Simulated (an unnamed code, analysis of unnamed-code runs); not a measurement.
# Charge state +1 of Tl_Na in NaCl (Fm-3m)

Wanted: the geometry of Tl_Na at charge +1 in NaCl (Fm-3m), and the states that it brings. We take a cell of 64 host atoms with 1 Na taken out and 1 Tl put in.

Method: plane-wave PAW DFT, PBEsol; relaxation and single points of a defect supercell at fixed charge in a uniform background, in the unnamed code.

### 1. The structure

The cell holds 64 atoms: 31 Na, 32 Cl and 1 Tl. Its edges and angles: a = 11.200 Å, b = 11.200 Å, c = 11.200 Å, α = 90.0°, β = 90.0°, γ = 90.0°. It derives from NaCl (space group Fm-3m). Nearest the centre at fractional (0.500, 0.500, 0.500): Tl57 at 0.00 Å, Cl63 at 2.80 Å, Cl62 at 2.80 Å, Cl61 at 2.80 Å, Cl31 at 2.80 Å, Cl46 at 2.80 Å, Cl53 at 2.80 Å, Na58 at 3.96 Å. The cell carries charge +1.

Screening for the image-charge correction: ε∞ = 2.57, ε0 = 6.01, from a response run on this crystal (DFPT, PBEsol) at that run's own cell.

The cell's shortest repeat is 11.2 Å.

Spin is on, and the cell's moment is fixed at 1 μB.

### 2. Relaxation, PBEsol

Each atom starts 0.05 Å or so off its site in a random direction: a symmetric start keeps its symmetry, and would miss off-centre moves and Jahn–Teller distortions. Forces are taken at the zone centre alone. The cell holds 1 electron fewer than the neutral one, with a uniform background that keeps it neutral on the whole. The electron count is odd, so at least one spin is unpaired; this run locks the moment at 1 μB.

File qp1_M1.relax_smeared/input.yaml:

```yaml
crystal:
  lattice:
    - [11.2, 0.0, 0.0]
    - [0.0, 11.2, 0.0]
    - [0.0, 0.0, 11.2]
  atoms:
    - { symbol: Na, position: [0.0, 0.0, 0.0] }
    - { symbol: Na, position: [0.0, 0.25, 0.25] }
    - { symbol: Na, position: [0.25, 0.0, 0.25] }
    - { symbol: Na, position: [0.25, 0.25, 0.0] }
    - { symbol: Cl, position: [0.0, 0.0, 0.25] }
    - { symbol: Cl, position: [0.0, 0.25, 0.0] }
    - { symbol: Cl, position: [0.25, 0.0, 0.0] }
    - { symbol: Cl, position: [0.25, 0.25, 0.25] }
    - { symbol: Na, position: [0.0, 0.0, 0.5] }
    - { symbol: Na, position: [0.0, 0.25, 0.75] }
    - { symbol: Na, position: [0.25, 0.0, 0.75] }
    - { symbol: Na, position: [0.25, 0.25, 0.5] }
    - { symbol: Cl, position: [0.0, 0.0, 0.75] }
    - { symbol: Cl, position: [0.0, 0.25, 0.5] }
    - { symbol: Cl, position: [0.25, 0.0, 0.5] }
    - { symbol: Cl, position: [0.25, 0.25, 0.75] }
    - { symbol: Na, position: [0.0, 0.5, 0.0] }
    - { symbol: Na, position: [0.0, 0.75, 0.25] }
    - { symbol: Na, position: [0.25, 0.5, 0.25] }
    - { symbol: Na, position: [0.25, 0.75, 0.0] }
    - { symbol: Cl, position: [0.0, 0.5, 0.25] }
    - { symbol: Cl, position: [0.0, 0.75, 0.0] }
    - { symbol: Cl, position: [0.25, 0.5, 0.0] }
    - { symbol: Cl, position: [0.25, 0.75, 0.25] }
    - { symbol: Na, position: [0.0, 0.5, 0.5] }
    - { symbol: Na, position: [0.0, 0.75, 0.75] }
    - { symbol: Na, position: [0.25, 0.5, 0.75] }
    - { symbol: Na, position: [0.25, 0.75, 0.5] }
    - { symbol: Cl, position: [0.0, 0.5, 0.75] }
    - { symbol: Cl, position: [0.0, 0.75, 0.5] }
    - { symbol: Cl, position: [0.25, 0.5, 0.5] }
    - { symbol: Cl, position: [0.25, 0.75, 0.75] }
    - { symbol: Na, position: [0.5, 0.0, 0.0] }
    - { symbol: Na, position: [0.5, 0.25, 0.25] }
    - { symbol: Na, position: [0.75, 0.0, 0.25] }
    - { symbol: Na, position: [0.75, 0.25, 0.0] }
    - { symbol: Cl, position: [0.5, 0.0, 0.25] }
    - { symbol: Cl, position: [0.5, 0.25, 0.0] }
    - { symbol: Cl, position: [0.75, 0.0, 0.0] }
    - { symbol: Cl, position: [0.75, 0.25, 0.25] }
    - { symbol: Na, position: [0.5, 0.0, 0.5] }
    - { symbol: Na, position: [0.5, 0.25, 0.75] }
    - { symbol: Na, position: [0.75, 0.0, 0.75] }
    - { symbol: Na, position: [0.75, 0.25, 0.5] }
    - { symbol: Cl, position: [0.5, 0.0, 0.75] }
    - { symbol: Cl, position: [0.5, 0.25, 0.5] }
    - { symbol: Cl, position: [0.75, 0.0, 0.5] }
    - { symbol: Cl, position: [0.75, 0.25, 0.75] }
    - { symbol: Na, position: [0.5, 0.5, 0.0] }
    - { symbol: Na, position: [0.5, 0.75, 0.25] }
    - { symbol: Na, position: [0.75, 0.5, 0.25] }
    - { symbol: Na, position: [0.75, 0.75, 0.0] }
    - { symbol: Cl, position: [0.5, 0.5, 0.25] }
    - { symbol: Cl, position: [0.5, 0.75, 0.0] }
    - { symbol: Cl, position: [0.75, 0.5, 0.0] }
    - { symbol: Cl, position: [0.75, 0.75, 0.25] }
    - { symbol: Tl, position: [0.5, 0.5, 0.5] }
    - { symbol: Na, position: [0.5, 0.75, 0.75] }
    - { symbol: Na, position: [0.75, 0.5, 0.75] }
    - { symbol: Na, position: [0.75, 0.75, 0.5] }
    - { symbol: Cl, position: [0.5, 0.5, 0.75] }
    - { symbol: Cl, position: [0.5, 0.75, 0.5] }
    - { symbol: Cl, position: [0.75, 0.5, 0.5] }
    - { symbol: Cl, position: [0.75, 0.75, 0.75] }
  host:
    repeats: [2, 2, 2]
    atoms:
      - { symbol: Na, position: [0.0, 0.0, 0.0] }
      - { symbol: Na, position: [0.0, 0.5, 0.5] }
      # ... 6 more atoms of the perfect host
total_charge: 1
basis:
  ecutwfc: 420
  xc_grid: 2
hamiltonian:
  xc: pbesol
kpoints:
  mp_grid: { grid: [1, 1, 1] }
magnetization:
  spin_polarized: true
  initial_magnetization: 1
  spin_locking: { lock_magnetization: hard }
scf:
  occupations: { method: fermi_dirac, width: 0.01 }
  max_iter: 100
output:
  forces: true
  charged_corrections:
    epsilon: 2.57
    static_epsilon: 6.01
    defect_position: [0.5, 0.5, 0.5]
relax:
  f_tol: 0.01
  max_steps: 80
  random_displacement: { amplitude: 0.05, seed: 1653 }
checkpoint:
  write: "../qp1_M1.relax_smeared.run"
  compress: false
  write_wavefunctions: true
  write_every: 100000
```

The run is started by

```sh
$ dft run input.yaml --threads 4 --pin off --max-ram 14131MiB --backend cpu --events-out ev --progress --plain --runs-dir out
```

Numbers of over 12 decimals in the logs are rounded to 6 here.

The program printed:

```text
[... repeated set-up lines and file paths are left out, and long positions are rounded to six places ...]
Engine: dft, aarch64-unknown-linux-gnu
Pseudopotentials: kind: paw
Pseudopotential: Na, paw, valence charge 9, recommended cutoff 420 eV (normal), Na.paw
Pseudopotential: Cl, paw, valence charge 7, recommended cutoff 420 eV (normal), Cl.paw
Pseudopotential: Tl, paw, valence charge 13, recommended cutoff 420 eV (normal), Tl.paw
Functional definition: PBEsol
  exchange = pbesol_x
  correlation = pbesol_c
Crystal: 64 atoms, lattice volume = 1404.928 Å³
Basis set: ecut = 420 eV, 27609 PW (Γ), exchange–correlation on 150×150×150 points (8 copies of the dense FFT grid, shifted against one another)
Bands: 322, of which v1, the nominal top of the filled ones, is band 258 counted from 1 (257 counted from 0)
Symmetry: 1 space group operations
k-points: 1
Non-local potential: Na, projectors of the file, l = 0: 3, l = 1: 2, l = 2: 1
Non-local potential: Cl, projectors of the file, l = 0: 2, l = 1: 2, l = 2: 2
Non-local potential: Tl, projectors of the file, l = 0: 2, l = 1: 2, l = 2: 2, l = 3: 1
PAW form: soft (Blöchl's): semilocal exchange-correlation on the pseudo side does not see the compensation charge
PAW frozen core: Na, regenerated for the run's functional, and the local potential with it (the file was generated under x = pbe(κ = 0.804, μ = 0.219515), c = pbe(β = 0.066725))
PAW frozen core: Cl, regenerated for the run's functional, and the local potential with it (the file was generated under x = pbe(κ = 0.804, μ = 0.219515), c = pbe(β = 0.066725))
PAW frozen core: Tl, regenerated for the run's functional, and the local potential with it (the file was generated under x = pbe(κ = 0.804, μ = 0.219515), c = pbe(β = 0.066725))
PAW one-centre angular grid: Na, 110 points (default); XC on 64 Gauss nodes
PAW one-centre angular grid: Cl, 110 points (default); XC on 64 Gauss nodes
PAW one-centre angular grid: Tl, 590 points (default); XC on 64 Gauss nodes
Initial density: superposition of atomic densities (chi_scale 0.1, normalization cell, long waves kept (reshape's long-wave potential 0.04 eV rms))
Starting moments: Σ|m| = 1 μB on 64 of 64 sites
Initial wavefunctions: pseudopotential atomic-orbital guess
Functional: x = pbesol(κ = 0.804, μ = 0.123457), c = pbesol(β = 0.046)
SCF iter   1: F=—  HF=-91142.402768 eV  |F-HF|=—  |Δ(HF+E_count)|=         —  Δρ=3.69e-2 (↑3.48e-2 ↓3.69e-2)  dr2=6.59e1  dr2_m=5.89e-2  M=1.000 μB ∫|m|=1.061 μB  β_m=0.30  ethr=3.10e-3  ⟨swp⟩=6.0  Hψ=2301  notcnv=0  defer=9
preconditioner: auto → Resta (q_TF=auto, 2.308 Å⁻¹)  ε∞=3.0  [insulator: Δε(μ)=1.667 eV  Ē_g=11.535 eV  σ=0.010 eV  W_gap=1.00  n_scr=256 (ndim 8)  ℏωp=16.2 eV  f_vac=0.000  D(μ)=0.00/eV (n_scr^D=0)  ε∞_Penn≈3.0]
spin=Collinear: Resta preconditioning applied to the charge; magnetization (m = ρ↑ − ρ↓) channel mixes plain (no charge-response kernel on spin).
SCF iter   2: F=—  HF=-91122.047228 eV  |F-HF|=—  |Δ(HF+E_count)|=    2.04e1  Δρ=2.20e-2 (↑2.05e-2 ↓2.20e-2)  dr2=2.62e1  dr2_m=3.45e-2  M=1.000 μB ∫|m|=1.073 μB  β_m=0.52  ethr=3.10e-3  ⟨swp⟩=2.0  Hψ=1204  notcnv=0  defer=120
SCF iter   3: F=—  HF=-91109.717525 eV  |F-HF|=—  |Δ(HF+E_count)|=    1.23e1  Δρ=4.33e-3 (↑4.23e-3 ↓4.33e-3)  dr2=1.46e0  dr2_m=2.81e-3  M=1.000 μB ∫|m|=1.095 μB  β_m=0.76  ethr=3.10e-3  ⟨swp⟩=3.0  Hψ=1054  notcnv=0  defer=120
SCF iter   4: F=—  HF=-91109.119154 eV  |F-HF|=—  |Δ(HF+E_count)|=   5.98e-1  Δρ=8.04e-4 (↑8.04e-4 ↓7.75e-4)  dr2=4.84e-2  dr2_m=2.23e-5  M=1.000 μB ∫|m|=1.108 μB  β_m=0.81  ethr=2.84e-4  ⟨swp⟩=3.0  Hψ=1266  notcnv=0  defer=120
SCF iter   5: F=—  HF=-91109.124063 eV  |F-HF|=—  |Δ(HF+E_count)|=   4.91e-3  Δρ=3.53e-4 (↑3.43e-4 ↓3.53e-4)  dr2=5.05e-3  dr2_m=9.49e-6  M=1.000 μB ∫|m|=1.107 μB  β_m=0.83  ethr=9.40e-6  ⟨swp⟩=3.0  Hψ=1022  notcnv=0  defer=120
SCF iter   6: F=—  HF=-91109.127874 eV  |F-HF|=—  |Δ(HF+E_count)|=   3.81e-3  Δρ=7.15e-5 (↑6.96e-5 ↓7.15e-5)  dr2=3.30e-4  dr2_m=2.72e-7  M=1.000 μB ∫|m|=1.108 μB  β_m=0.92  ethr=9.81e-7  ⟨swp⟩=3.0  Hψ=1048  notcnv=0  defer=120
SCF iter   7: F=—  HF=-91109.126774 eV  |F-HF|=—  |Δ(HF+E_count)|=   1.10e-3  Δρ=1.82e-5 (↑1.77e-5 ↓1.82e-5)  dr2=2.05e-5  dr2_m=2.80e-8  M=1.000 μB ∫|m|=1.108 μB  β_m=0.93  ethr=6.41e-8  ⟨swp⟩=2.0  Hψ=791  notcnv=0  defer=120
SCF iter   8: F=-91109.126795 eV  HF=-91109.126795 eV  |F-HF|=4.46e-7  |Δ(HF+E_count)|=   2.07e-5  Δρ=6.14e-6 (↑5.98e-6 ↓6.14e-6)  dr2=2.20e-6  dr2_m=1.00e-8  M=1.000 μB ∫|m|=1.108 μB  ethr=4.85e-10  ⟨swp⟩=4.0  Hψ=1855  notcnv=0
SCF 1 converged in 8 iterations: F = -91109.126795 eV  dr2 = 2.20e-6
  greatest PAW one-centre occupation: 0.999 electrons in one spin orbital (limit 2), on the Na atom at site 24 (counted from 0), in its partial waves of l = 0
relax step   1: F+E_penalty+E_count = -91109.12679545 eV  Δ(F+E_penalty+E_count) = +0.000e0 eV  max|allowed force component| = 3.403e-1 eV/Å  Δτ_max = 0.0000 Å  (8 SCF iters, dr2 threshold 2.50e-6 eV, accepted)
[... the SCF cycles and remarks between the steps are left out from here to the last step ...]
relax step   2: F+E_penalty+E_count = -91109.43845517 eV  Δ(F+E_penalty+E_count) = -3.117e-1 eV  max|allowed force component| = 1.537e-1 eV/Å  Δτ_max = 0.1015 Å  (6 SCF iters, dr2 threshold 7.24e-6 eV, accepted)
relax step   3: F+E_penalty+E_count = -91109.47570690 eV  Δ(F+E_penalty+E_count) = -3.725e-2 eV  max|allowed force component| = 2.261e-2 eV/Å  Δτ_max = 0.0475 Å  (6 SCF iters, dr2 threshold 1.48e-6 eV, accepted)
SCF iter   1: F=—  HF=-91109.478426 eV  |F-HF|=—  |Δ(HF+E_count)|=         —  Δρ=1.77e-4 (↑1.60e-4 ↓1.77e-4)  dr2=1.15e-3  dr2_m=4.46e-6  M=1.000 μB ∫|m|=1.108 μB  β_m=0.30  ethr=2.60e-6  ⟨swp⟩=5.5  Hψ=1364  notcnv=0  defer=120
SCF iter   2: F=—  HF=-91109.478152 eV  |F-HF|=—  |Δ(HF+E_count)|=   2.74e-4  Δρ=1.26e-4 (↑1.14e-4 ↓1.26e-4)  dr2=5.58e-4  dr2_m=2.33e-6  M=1.000 μB ∫|m|=1.108 μB  β_m=0.65  ethr=2.23e-7  ⟨swp⟩=1.0  Hψ=742  notcnv=0  defer=120
SCF iter   3: F=—  HF=-91109.477878 eV  |F-HF|=—  |Δ(HF+E_count)|=   2.74e-4  Δρ=8.40e-6 (↑8.07e-6 ↓8.40e-6)  dr2=3.72e-6  dr2_m=2.38e-8  M=1.000 μB ∫|m|=1.108 μB  β_m=0.71  ethr=1.08e-7  ⟨swp⟩=2.5  Hψ=976  notcnv=0  defer=120
SCF iter   4: F=—  HF=-91109.476277 eV  |F-HF|=—  |Δ(HF+E_count)|=   1.60e-3  Δρ=2.63e-6 (↑2.63e-6 ↓2.63e-6)  dr2=3.94e-7  dr2_m=2.65e-9  M=1.000 μB ∫|m|=1.108 μB  β_m=0.82  ethr=7.22e-10  ⟨swp⟩=2.0  Hψ=976  notcnv=0  defer=120
SCF iter   5: F=-91109.476277 eV  HF=-91109.476277 eV  |F-HF|=8.11e-9  |Δ(HF+E_count)|=   1.44e-7  Δρ=7.18e-7 (↑6.82e-7 ↓7.18e-7)  dr2=3.15e-8  dr2_m=8.40e-11  M=1.000 μB ∫|m|=1.108 μB  ethr=1.94e-11  ⟨swp⟩=3.0  Hψ=1620  notcnv=0
SCF 4 converged in 5 iterations: F = -91109.476277 eV  dr2 = 3.15e-8
relax step   4: F+E_penalty+E_count = -91109.47627715 eV  Δ(F+E_penalty+E_count) = -5.703e-4 eV  max|allowed force component| = 6.459e-4 eV/Å  Δτ_max = 0.0057 Å  (5 SCF iters, accepted)
NSCF: frozen V_eff on 1 k-points
the band table was solved once a step of the walk had ended and its energy, with any forces and stress, was formed, with the checks that follow a solve (2622 applications of the Hamiltonian). They found nothing against the state; [...]
SCF converged after 5 iterations
Magnetization: 1.0000 μB (258.0000 up, 257.0000 down)
Absolute magnetization: 1.0592 μB (∫|ρ↑−ρ↓|, with the PAW one-centre terms)
Spin contamination: 0.0004 ħ² per cell (⟨S²⟩ above its minimum at these occupations)
Per-site moments (μB) at R_I (Å): [(0.000117719, 1.158554), (-5.223352821831657e-6, 1.150891), (-5.216349851940485e-6, 1.150882), [... 61 left out ...]
Free energy (F): -91109.476277 eV
Harris-Foulkes:  -91109.476277 eV  (|F-HF|=8.11e-9)
Internal energy: -91109.476277 eV  (E = F + TS)
E sigma→0 (E₀):  -91109.476277 eV
Fermi energy:    2.818162 (↑ 4.630363, ↓ 2.179831) eV
--- Per-component energies (eV) ---
  E_band       = -7177.910456
  E_kinetic    = 9250.635540
  E_local      = -48216.078390  (includes V_loc(G=0)·N_el)
  E_nonlocal   = 4838.007117
  E_hartree    = 16965.809974
  E_xc         = -4821.120527
  E_vxc        = -5580.004963  (∫ρ·V_xc dr)
  E_paw        = -38416.895295  (= ΣΔE_a)
  E_vpaw       = -1402.091861  (= ΣTr[D̂ρ^β])
  E_aug_tail   = 0.002565  (compensation charges beyond the density's cutoff)
  E_ewald      = -30714.080861
  E_core_change = 4.243599  (= ΣΔE_core)
  E_smearing   = -0.000000  (= −TS)
  E_closure    = 0.000000  (closes the sum)
  E_deformation_potential = 10.439732  (in the stress; not in F)
  Σ components = -91109.476277   (vs F -91109.476277, Δ=0.00e0)
--- Forces (eV/Å), atoms counted from 1 ---
  atom   1  Na    -0.00013160    -0.00027117    -0.00020063
  atom   2  Na     0.00008271    -0.00024978    -0.00035529
  [... 9 atoms left out ...]
  atom  12  Na     0.00019816     0.00026186    -0.00009346
  [... 18 atoms left out ...]
  atom  31  Cl     0.00035471     0.00014381     0.00015260
  [... 2 atoms left out ...]
  atom  34  Na     0.00002386    -0.00002137     0.00022488
  [... 7 atoms left out ...]
  atom  42  Na     0.00006692     0.00017598    -0.00027096
  [... 3 atoms left out ...]
  atom  46  Cl    -0.00002477     0.00036848    -0.00006848
  [... 6 atoms left out ...]
  atom  53  Cl    -0.00001145    -0.00028667     0.00061197
  [... 3 atoms left out ...]
  atom  57  Tl     0.00018136    -0.00008004    -0.00035744
  [... 3 atoms left out ...]
  atom  61  Cl     0.00001018     0.00005588    -0.00038318
  atom  62  Cl    -0.00010334    -0.00009316    -0.00004462
  atom  63  Cl    -0.00023623    -0.00010424     0.00000242
  [... 1 atom left out ...]
  max |Σ_I F_I| component: 2.41e-4 eV/Å
--- Charged-cell corrections in eV (Makov–Payne, q = +1.000 e, ε = 6.010) ---
  F (periodic)     = -91109.476277  (uncorrected; the corrections below are reported, never added to it)
  E_corr1          = +0.303483  (monopole, q²α_M/2εL)
  F Makov-Payne    = -91109.172794  (F + E_corr1; no measured alignment; for a localised charge, not one spread in a band: unchecked)
  no potential alignment in this run, which stands beside a crystal: run the host's input off dft write-host-input, and read the two finished runs by dft place-levels (neither reads a slab, a wire or a sheet, whose cell leaves a vacuum)
--- Band table (eV) ---
  k-point 0 ↑: bands = ["-47.2218", "-47.2218", "-47.2217", "-47.1574", [... 314 left out ...] "10.9879", "10.9880", "10.9938", "10.9939"]
  k-point 0 ↓: bands = ["-47.2204", "-47.2204", "-47.2203", "-47.1575", [... 314 left out ...] "10.9959", "10.9962", "11.0001", "11.0002"]
--- Relaxed structure (4 steps of the walk, 4 accepted, 0 SCFs on fresh bases) ---
  F+E_penalty+E_count = -91109.47627715 eV   max|allowed force component| = 6.459e-4 eV/Å
  atoms:
    - { symbol: Na, position: [0.000500, -8.711111867739331e-5, -0.000205] }
    - { symbol: Na, position: [0.000463, 0.248986, 0.248917] }
    [... 9 atoms left out ...]
    - { symbol: Na, position: [0.245595, 0.244973, 0.499792] }
    [... 18 atoms left out ...]
    - { symbol: Cl, position: [0.250887, 0.499830, 0.499776] }
    [... 2 atoms left out ...]
    - { symbol: Na, position: [0.500465, 0.245045, 0.244932] }
    [... 7 atoms left out ...]
    - { symbol: Na, position: [0.500470, 0.245032, 0.754649] }
    [... 3 atoms left out ...]
    - { symbol: Cl, position: [0.500452, 0.250288, 0.499791] }
    [... 6 atoms left out ...]
    - { symbol: Cl, position: [0.500476, 0.499900, 0.250221] }
    [... 3 atoms left out ...]
    - { symbol: Tl, position: [0.500452, 0.499855, 0.499802] }
    [... 3 atoms left out ...]
    - { symbol: Cl, position: [0.500485, 0.499881, 0.749364] }
    - { symbol: Cl, position: [0.500502, 0.749413, 0.499770] }
    - { symbol: Cl, position: [0.750017, 0.499863, 0.499796] }
    [... 1 atom left out ...]
```

Wall time 72 s (4 threads of Arm Neoverse V1, shared host); peak memory 2.6 GiB.

Relaxation path:

```tsv
step	energy less that of the first step (eV)	largest force component (eV/Å)
1	0.0000	0.3403
2	-0.3117	0.1537
3	-0.3489	0.0226
4	-0.3495	0.0006
```

The atoms that moved most (Å, from the sites as typed, ahead of the random displacement, the mean shift of all atoms taken out):

```tsv
atom	dx	dy	dz	length
Na12	-0.055	-0.055	0.000	0.078
Na59	0.054	0.000	0.055	0.077
Na42	0.000	-0.054	0.055	0.077
Na50	0.000	0.054	-0.054	0.077
Na58	0.001	0.055	0.054	0.077
Na19	-0.054	0.000	-0.054	0.077
Na60	0.055	0.054	0.000	0.077
Na27	-0.054	0.000	0.054	0.077
```

The largest force component ends at 0.0006 eV/Å, within the tolerance of 0.01 eV/Å. The energy fell by 0.35 eV, counted from the randomly displaced start.

Neighbours of Tl57 at the end:

```tsv
atom	distance (Å)
Cl62	2.795
Cl61	2.795
Cl31	2.795
Cl63	2.795
Cl46	2.795
Cl53	2.795
Na28	4.036
Na27	4.036
Na42	4.036
Na34	4.036
Na44	4.037
Na19	4.037
Na51	4.037
Na58	4.037
Na59	4.037
Na12	4.037
```

[end of part 1 of 2]

[Logs are printed without paths, hosts, clocks, repeated set-up lines and the standing remarks that a program may print on its own settings, such as how far it seeks lower states.]

[Hosts, paths, dates, database ids (printed as entryN), source tags and the programs' standing remarks are cut or masked in the printed files.]

[A defect's name tells the site on which it was built; relaxed atoms can leave that site.]

[For some hosts the program warned that the k-mesh of the response run may be too coarse for force constants and the static dielectric constant; such warnings are not shown here.]
